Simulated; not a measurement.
# Bands by layer and vacuum level of the (111) face of PbO2 (18-atom slab), part 2 of 2

Wanted: the bands by layer, the work function or ionisation potential, and valence spectra of the (111) face of PbO2 (18-atom slab). Spin–orbit coupling is left out of the bands unless a step names it.

DFT, LDA, plane-wave PAW, default files, scalar-relativistic.

So far: Set-up; Layer-resolved bands, DOS and potential.

### 2. Layer-resolved bands, DOS and potential (continued)

The DOS has structure finer than the step of the table below, so its rows give means over 1 eV, whole bins alone (the curve runs from -20.4 to 6.67 eV). Peaks (eV: height): total -17.6: 21.8, -15.3: 103, -0.5: 25.9; O 2p -2.9: 12.2, -0.5: 25.1, 2.1: 5.51; Pb 6s -17.8: 0.871, -8.1: 3.26, 2.1: 3.47, 2.6: 3.67; Pb 6p -17.5: 2.06, -3.0: 2.22, 5.8: 3.27, 6.4: 5.19; O 2s -17.6: 12.8, -16.7: 6.63, -14.0: 6.01.

DOS against E, zero at the Fermi level; means over each step; values in states/eV/cell:

| E (eV) | total | O 2p | Pb 6s | Pb 6p | O 2s | Pb 5d |
| --- | --- | --- | --- | --- | --- | --- |
| -19 | 0.120 | 5.8e-4 | 0.0276 | 0.0110 | 0.0800 | 7.4e-4 |
| -18 | 9.83 | 0.0692 | 0.586 | 0.999 | 5.93 | 2.22 |
| -17 | 12.9 | 0.0895 | 0.114 | 1.25 | 7.56 | 3.89 |
| -16 | 9.81 | 0.198 | 0.0158 | 0.0746 | 0.610 | 8.91 |
| -15 | 38.9 | 0.454 | 0.0559 | 0.290 | 1.34 | 36.8 |
| -14 | 11.6 | 0.111 | 0.112 | 0.256 | 4.12 | 6.99 |
| -13 | 0.759 | 0.00304 | 9.7e-4 | 0.00886 | 0.322 | 0.422 |
| -12 | 0 | 0 | 0 | 0 | 0 | 0 |
| -11 | 0 | 0 | 0 | 0 | 0 | 0 |
| -10 | 0 | 0 | 0 | 0 | 0 | 0 |
| -9 | 0.0662 | 0.0286 | 0.0364 | 4.8e-5 | 4.8e-4 | 6.5e-4 |
| -8 | 4.82 | 2.03 | 2.61 | 0.00771 | 0.142 | 0.0288 |
| -7 | 4.21 | 1.66 | 2.17 | 0.0106 | 0.349 | 0.0134 |
| -6 | 1.75 | 0.677 | 0.855 | 0.00557 | 0.203 | 0.00267 |
| -5 | 3.53 | 2.36 | 0.354 | 0.621 | 0.131 | 0.0317 |
| -4 | 9.81 | 7.38 | 0.164 | 1.76 | 0.281 | 0.111 |
| -3 | 12.7 | 10.2 | 0.0995 | 1.84 | 0.342 | 0.131 |
| -2 | 8.07 | 6.94 | 0.0465 | 0.702 | 0.177 | 0.104 |
| -1 | 18.3 | 17.4 | 0.0491 | 0.287 | 0.0913 | 0.245 |
| 0 | 9.33 | 8.93 | 0.127 | 0.0776 | 0.0397 | 0.0772 |
| 1 | 1.77 | 1.08 | 0.512 | 0.0707 | 0.0762 | 0.00390 |
| 2 | 7.52 | 4.39 | 2.76 | 0.0926 | 0.0920 | 0.0127 |
| 3 | 2.10 | 1.21 | 0.825 | 0.00726 | 0.0186 | 0.00188 |
| 4 | 0 | 0 | 0 | 0 | 0 | 0 |
| 5 | 0.261 | 0.0137 | 0.0131 | 0.180 | 0.0330 | 1.2e-4 |
| 6 | 5.16 | 0.496 | 0.186 | 3.50 | 0.519 | 0.00467 |

Simulated valence spectra by photon energy, shown to 13 eV, since a deeper line would dwarf them at some energies; the 100 % can be that line's tail at the edge; this run's widths, added to any smearing of the DOS itself: Gaussian 0.15 eV, Lorentzian 0.2 eV plus 0.05 an eV of depth. Table of intensity by binding energy, zero at the Fermi level; values in % of the maximum within 13 eV:

| binding energy (eV) | 21.2 eV | 100 eV | 1486.7 eV | 2150 eV | 5414.7 eV |
| --- | --- | --- | --- | --- | --- |
| -1.0 | 2.32 | 2.51 | 2.21 | 2.07 | 2.04 |
| -0.5 | 4.89 | 5.09 | 2.96 | 2.65 | 2.53 |
| 0.0 | 30.7 | 31.0 | 9.09 | 7.12 | 5.82 |
| 0.5 | 99.2 | 99.2 | 25.5 | 19.1 | 14.6 |
| 1.0 | 75.8 | 74.2 | 24.3 | 19.3 | 16.2 |
| 1.5 | 48.1 | 46.7 | 18.9 | 15.8 | 14.4 |
| 2.0 | 33.9 | 32.6 | 15.3 | 13.1 | 13.1 |
| 2.5 | 41.3 | 39.4 | 19.3 | 16.8 | 17.7 |
| 3.0 | 50.1 | 47.3 | 23.8 | 20.9 | 22.7 |
| 3.5 | 44.0 | 41.7 | 23.1 | 20.6 | 22.9 |
| 4.0 | 34.5 | 31.9 | 20.3 | 18.5 | 21.4 |
| 4.5 | 25.6 | 22.9 | 17.1 | 15.9 | 19.1 |
| 5.0 | 11.7 | 11.0 | 12.0 | 11.5 | 14.3 |
| 5.5 | 5.71 | 6.31 | 10.7 | 10.5 | 13.4 |
| 6.0 | 5.65 | 6.61 | 13.0 | 12.9 | 17.2 |
| 6.5 | 7.02 | 8.15 | 16.9 | 16.8 | 23.4 |
| 7.0 | 8.66 | 9.79 | 20.6 | 20.7 | 29.6 |
| 7.5 | 9.64 | 10.5 | 22.5 | 22.9 | 33.5 |
| 8.0 | 8.89 | 9.39 | 21.8 | 22.4 | 32.7 |
| 8.5 | 4.61 | 5.48 | 15.8 | 16.2 | 21.6 |
| 9.0 | 1.66 | 3.11 | 12.5 | 12.6 | 14.3 |
| 9.5 | 0.899 | 2.72 | 13.1 | 13.2 | 14.0 |
| 10.0 | 0.606 | 2.84 | 15.1 | 15.2 | 15.7 |
| 10.5 | 0.452 | 3.22 | 18.3 | 18.3 | 18.7 |
| 11.0 | 0.357 | 3.88 | 22.8 | 22.9 | 23.3 |
| 11.5 | - | 4.93 | 29.8 | 29.9 | 30.2 |
| 12.0 | - | 6.70 | 41.0 | 41.1 | 41.4 |
| 12.5 | - | 9.99 | 61.4 | 61.6 | 61.8 |

Maxima picked by a test of local sharpness, so broad peaks and shoulders can be missing; peaks within 0.45 eV of a curve's cut are left out. Valence peaks, by row:

| photon energy (eV) | binding energy (eV) | height (% of the maximum within 13 eV) | main shell | its share (%) |
| --- | --- | --- | --- | --- |
| 21.2 | 7.6 | 9.703 | O 2p | 87.16 |
| 21.2 | 3 | 50.25 | O 2p | 93.73 |
| 21.2 | 0.55 | 100 | O 2p | 99.55 |
| 100 | 15.3 | 156.7 | Pb 5d | 94.49 |
| 100 | 3 | 47.48 | O 2p | 94.01 |
| 100 | 0.5 | 100 | O 2p | 98.31 |
| 1487 | 15.35 | 1095 | Pb 5d | 98.44 |
| 1487 | 7.65 | 22.65 | Pb 6s | 51.62 |
| 1487 | 3.1 | 23.96 | Pb 5d | 31.07 |
| 1487 | 0.65 | 26.22 | O 2p | 52.68 |
| 2150 | 15.35 | 1115 | Pb 5d | 98.81 |
| 2150 | 7.7 | 23.15 | Pb 6s | 56.9 |
| 2150 | 3.1 | 21.03 | Pb 5d | 36.23 |
| 2150 | 0.7 | 20 | Pb 5d | 54.29 |
| 5415 | 15.35 | 1135 | Pb 5d | 99.12 |
| 5415 | 7.7 | 34.01 | Pb 6s | 73.28 |
| 5415 | 3.35 | 23.17 | Pb 6p | 47.35 |
| 5415 | 1 | 16.17 | Pb 5d | 70.59 |

The planar mean, electrostatic potential oscillates, so the rows of the table below give means over windows of 1.44 Å about each position, cut where the curve ends. Its maxima inside the range that stand out by 2 % of the span (Å: eV): 8.1: -7.65, 9.5: 3.46, 11.1: -7.92, 12.6: 3.46, 14.0: -7.70, 15.6: 4.17, 17.2: -7.70, 18.6: 3.46, 20.1: -7.92, 21.6: 3.46, 23.1: -7.65. Its minima: 7.6: -9.24, 8.5: -9.48, 10.7: -9.57, 11.4: -9.34, 13.6: -9.19, 14.4: -9.21, 16.7: -9.21, 17.6: -9.19, 19.8: -9.34, 20.5: -9.57, 22.6: -9.48, 23.5: -9.24.

From the Fermi level. Planar mean, electrostatic potential against z; means over each step:

z (Å), planar mean, electrostatic potential (eV) and a bar from the least value:
```
     0.72       7.04 ##############################
     2.16       7.04 ##############################
     3.60       7.04 ##############################
     5.04       7.01 ##############################
     6.48       4.36 #########################
     7.92      -8.19 
     9.36      -1.03 ##############
    10.80      -8.09 
    12.24      -1.39 #############
    13.68      -7.42 ##
    15.12      -1.69 #############
    16.56      -5.87 #####
    18.00      -3.80 #########
    19.44      -5.16 ######
    20.88      -4.51 #######
    22.32      -4.66 #######
    23.76      -4.68 #######
    25.20       6.54 #############################
    26.64       7.03 ##############################
    28.08       7.04 ##############################
    29.52       7.04 ##############################
    30.96       7.04 ##############################
```

The intensity has structure finer than the step of the table below, so its rows give means over 1 eV, whole bins alone (the curve runs from -20.4 to 1.38 eV). Peaks (eV: height): O K -3.0: 48.6, -0.5: 99.7; O K, E along x -3.0: 51.1, -0.6: 92.9; O K, E along y -3.0: 51.1, -0.6: 92.9; O K, E along z -0.5: 114.

Shapes are the site's partial DOS without matrix elements, which overweights lines from ligand s bands. The intensity by emission energy less the core level's binding energy, zero at the Fermi level; means over each step; values in % of the unpolarised maximum:

| emission energy less the core level's binding energy (eV) | O K | O K, E along x | O K, E along y | O K, E along z |
| --- | --- | --- | --- | --- |
| -19 | 0.155 | 0.147 | 0.147 | 0.171 |
| -18 | 0.358 | 0.330 | 0.330 | 0.415 |
| -17 | 0.550 | 0.522 | 0.522 | 0.606 |
| -16 | 1.15 | 1.15 | 1.15 | 1.16 |
| -15 | 1.48 | 1.49 | 1.49 | 1.47 |
| -14 | 0.704 | 0.700 | 0.700 | 0.713 |
| -13 | 0.339 | 0.335 | 0.335 | 0.349 |
| -12 | 0.279 | 0.277 | 0.277 | 0.282 |
| -11 | 0.346 | 0.344 | 0.344 | 0.350 |
| -10 | 0.566 | 0.560 | 0.560 | 0.579 |
| -9 | 1.89 | 1.83 | 1.83 | 1.99 |
| -8 | 7.69 | 7.51 | 7.51 | 8.06 |
| -7 | 7.69 | 7.69 | 7.69 | 7.69 |
| -6 | 5.22 | 5.26 | 5.26 | 5.14 |
| -5 | 13.1 | 13.5 | 13.5 | 12.3 |
| -4 | 33.6 | 33.8 | 33.8 | 33.3 |
| -3 | 45.5 | 47.4 | 47.4 | 41.8 |
| -2 | 37.6 | 38.5 | 38.5 | 35.8 |
| -1 | 77.5 | 76.2 | 76.2 | 80.2 |
| 0 | 41.6 | 38.2 | 38.2 | 47.9 |

The spectra weight each projected shell by its atomic cross section (Dirac–Hartree–Slater) and angular factor, for linear light with the analyser at 54.7° from the polarisation. Broadening, on top of any smearing of the DOS itself: a Gaussian of 0.15 eV and a Lorentzian of 0.2 eV plus 0.05 times the binding energy (full widths), Fermi edge at 77 K. Each atom is damped by exp[−depth/(λ cos θ)], θ = 0° from the normal, λ from the universal curve. Curves are cut 10 eV under the photon energy, above any shell that the free atom's threshold puts out of reach, or at the lower edge of the window: 11.2 eV at 21.2 eV, 20.4 eV at 100 eV, 20.4 eV at 1486.7 eV, 20.4 eV at 2150 eV and 20.4 eV at 5414.7 eV. Dipole terms alone, which is rough above 3 keV; no background, satellites or final-state effects.

Share of each shell in the spectrum's area (%), by photon energy:

| shell | 21.2 eV | 100 eV | 1486.7 eV | 2150 eV | 5414.7 eV |
| --- | --- | --- | --- | --- | --- |
| O 2s | 0.0 | 13.2 | 8.2 | 6.3 | 4.0 |
| O 2p | 95.6 | 38.5 | 1.5 | 0.8 | 0.2 |
| Pb 6s | 1.2 | 0.2 | 1.4 | 1.6 | 3.0 |
| Pb 6p | 3.2 | 0.3 | 0.9 | 1.1 | 1.8 |
| Pb 5d | 0.0 | 47.8 | 87.9 | 90.3 | 90.9 |

Cross sections used, in Mb an electron:

| shell | 21.2 eV | 100 eV | 1486.7 eV | 2150 eV | 5414.7 eV |
| --- | --- | --- | --- | --- | --- |
| O 2s | - | 0.26 | 9.4e-4 | 3.5e-4 | 2.4e-5 |
| O 2p | 2.7 | 0.29 | 6.3e-5 | 1.6e-5 | 4.6e-7 |
| Pb 6s | 0.31 | 0.014 | 4.9e-4 | 2.7e-4 | 5.5e-5 |
| Pb 6p | 0.99 | 0.014 | 2.8e-4 | 1.6e-4 | 3.0e-5 |
| Pb 5d | - | 0.35 | 0.0037 | 0.0018 | 2.0e-4 |

Regions along c: top from 21.6 to 27.8 Å, middle from 13.4 to 17.8 Å.

States with weight above 0.08 nearest the zero at K of the zone, within the window kept, -8.0 to 2.6 eV (levels that the program groups as degenerate share a row):

| E (eV) | weight, total | weight, top | weight, middle |
| --- | --- | --- | --- |
| -2.00 | 1.00 | 0.10 | 0.36 |
| -1.87 | 2.00 | 0.40 | 0.41 |
| -0.68 | 1.00 | 0.04 | 0.32 |
| -0.68 | 2.00 | 0.21 | 0.99 |
| -0.54 | 2.00 | 0.23 | 0.29 |
| -0.46 | 1.00 | 0.31 | 0.04 |
| -0.45 | 1.00 | 0.28 | 0.01 |
| -0.35 | 1.00 | 0.00 | 0.49 |
| -0.28 | 2.00 | 0.21 | 0.52 |
| -0.12 | 2.00 | 0.77 | 0.04 |

States with weight above 0.08 nearest the zero at Γ of the zone, within the window kept, -8.0 to 2.6 eV (levels that the program groups as degenerate share a row):

| E (eV) | weight, total | weight, top | weight, middle |
| --- | --- | --- | --- |
| -1.48 | 2.00 | 0.13 | 0.96 |
| -1.43 | 2.00 | 0.28 | 0.11 |
| -1.37 | 2.00 | 0.24 | 0.86 |
| -1.24 | 2.00 | 0.20 | 0.23 |
| -1.21 | 2.00 | 0.13 | 0.49 |
| -0.91 | 1.00 | 0.23 | 0.18 |
| -0.74 | 1.00 | 0.47 | 0.01 |
| -0.61 | 1.00 | 0.36 | 0.12 |
| 0.24 | 1.00 | 0.17 | 0.22 |
| 1.32 | 1.00 | 0.15 | 0.40 |

The largest force component on a free atom is 0.022 eV/Å, so the atoms are at rest for these settings too. At the Fermi level the DOS is 4.58 states/eV a cell, and on the broadened curves O 2p holds 96 % of the total there.

### 3. Summary of results

```yaml
work_function: 7.04 eV
```

In words: The Fermi level of the (111) face of PbO2 (18-atom slab) lies 7.04 eV below the vacuum. Only the strongest levels a point were stored, too few to count surface states. At 21.2 eV the valence spectrum has its highest listed peaks within 10.8 eV at 0.6 eV (O 2p) and 3.0 eV (O 2p). At 1486.7 eV the valence spectrum has its highest listed peak within 13 eV at 0.7 eV (O 2p), and the deeper Pb 5d line at 15.3 eV is higher still (without the spin–orbit splitting that a measurement shows). The shell named is the one with most of the intensity, cross sections included, not always the one with most states there. The structure comes from a computed Materials Project entry, not from a measurement. Semilocal functionals put filled localised shells such as Pb 5d too near the top of the filled states. Spin–orbit coupling is left out, which matters for the heavy atoms here.

Run time: 38 s on 8 threads of Arm Neoverse N1, shared host (SCF, states at listed k-points and DOS, LDA, PbO2, 18 atoms, k-mesh 12×12×1, cutoff 420 eV).

[Logs are printed without paths, hosts, clocks, repeated set-up lines and the standing remarks that a program may print on its own settings, such as how far it seeks lower states.]

[Hosts, paths, dates, database ids (printed as entryN), source tags and the programs' standing remarks are cut or masked in the printed files.]

[Maps of the electrostatic potential energy from the program leave out the sawtooth potential of an applied field or a dipole correction, so their vacuum need not be flat; work functions include it.]
